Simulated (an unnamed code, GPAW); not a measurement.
WSO sheet (P3m1):

```xyz
3
Lattice="3.0052 0.0000 0.0000 -1.5026 2.6025 0.0000 0.0000 0.0000 19.1250" Properties=species:S:1:pos:R:3 pbc="T T T"
W     0.0000    0.0000    9.7970
S     0.0000    1.7350    8.1622
O     0.0000    1.7350   10.9628
```

Problem. How large are the leading components of χ(2) far below the gap, by density functional theory with PBE, without spin-orbit coupling?

Solution. By program:

```
component  GPAW, PBE, without local fields, mesh 24×24×1 (nm·pm/V)  unnamed, PBE, with local fields (nm·pm/V)
      xxy                                                     72.0                                      21.2
      xxz                                                     17.0                                       3.5
      yyy                                                        -                                      21.2
      yyz                                                        -                                       3.5
      zxx                                                     11.2                                         -
      zzz                                                     18.8                                       0.3
```

Sizes are given without sign; a dash marks a component that a run didn't give. The space group P3m1 has no centre of inversion. Far below the gap xxz and zxx should agree (Kleinman symmetry); where they don't, the sum isn't converged. The columns differ in physics, since local fields as a rule lower χ(2), and sums over mesh points converge slowly, so differences of tens of per cent are common.

Cells made by substitution are models, which may or may not match a known phase.

Measured cost of this study's runs, whether or not they are used above (PBE, WSO, 3 atoms), on shared hosts:

| program | run | k-mesh | cutoff | hardware | wall time |
| --- | --- | --- | --- | --- | --- |
| unnamed code | cell relaxation | 9×9×1 | 420 eV | 1 thread of Arm Neoverse V1 | 41 s |
| unnamed code | cell relaxation | 11×11×1 | 420 eV | 4 threads of Arm Neoverse V2 | 15 s |
| unnamed code | SCF and bands | 10×10×1 | 420 eV | 4 threads of Arm Neoverse V2 | 6.3 s |
| unnamed code | dielectric response | 10×10×1 | 420 eV | 4 threads of Arm Neoverse V2 | 8.3 min |

Each time is that of one step. Some steps read the files of earlier runs, which need not all be listed here.

[Logs are printed without paths, hosts, clocks, repeated set-up lines and the standing remarks that a program may print on its own settings, such as how far it seeks lower states.]
